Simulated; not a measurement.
# Direct or indirect: AgI (P6_3mc)

```
I Ag
1.0
     4.59000    0.00000    0.00000
    -2.29500    3.97506    0.00000
     0.00000    0.00000    7.52000
I Ag
2 2
Cartesian
  0.0000 2.6500 3.7600
  2.2950 1.3250 0.0000
  0.0000 2.6500 0.9776
  2.2950 1.3250 4.7376
```

Method: PBE, independent particles, without spin-orbit coupling, line width 0.1 eV (Gaussian). The band structure gives a fundamental gap of 1.38 eV. The spectrum of vertical transitions near the edge:

| E (eV) | Im ε, E ∥ xy | Im ε, E ∥ z |
| --- | --- | --- |
| 0.90 | 0.00 | 0.00 |
| 1.02 | 0.00 | 0.00 |
| 1.14 | 0.00 | 0.00 |
| 1.26 | 0.02 | 0.01 |
| 1.38 | 0.23 | 0.15 |
| 1.50 | 0.60 | 0.55 |
| 1.62 | 0.81 | 0.84 |
| 1.74 | 0.91 | 0.99 |
| 1.86 | 0.98 | 1.09 |
| 1.98 | 1.03 | 1.16 |
| 2.10 | 1.07 | 1.21 |
| 2.22 | 1.11 | 1.26 |
| 2.34 | 1.14 | 1.31 |
| 2.46 | 1.18 | 1.35 |
| 2.58 | 1.22 | 1.40 |
| 2.70 | 1.28 | 1.46 |

(1) Is the gap direct or indirect, and about where do vertical transitions set in?

Answers

(1) Direct: the band path has its least direct gap at the fundamental one, 1.38 eV, and the curves rise from there. Lines are broadened by 0.1 eV, which spreads the edge.

Wall times of the underlying runs (PBE, AgI, 4 atoms, k-mesh 6×6×3, cutoff 420 eV), all on 4 threads of Arm Neoverse V1, shared host:

| run | dense mesh | wall time |
| --- | --- | --- |
| SCF and bands | – | 7.4 s |
| SCF and optical response | 9×9×4 | 2.5 min |

[Logs are printed without paths, hosts, clocks, repeated set-up lines and the standing remarks that a program may print on its own settings, such as how far it seeks lower states.]
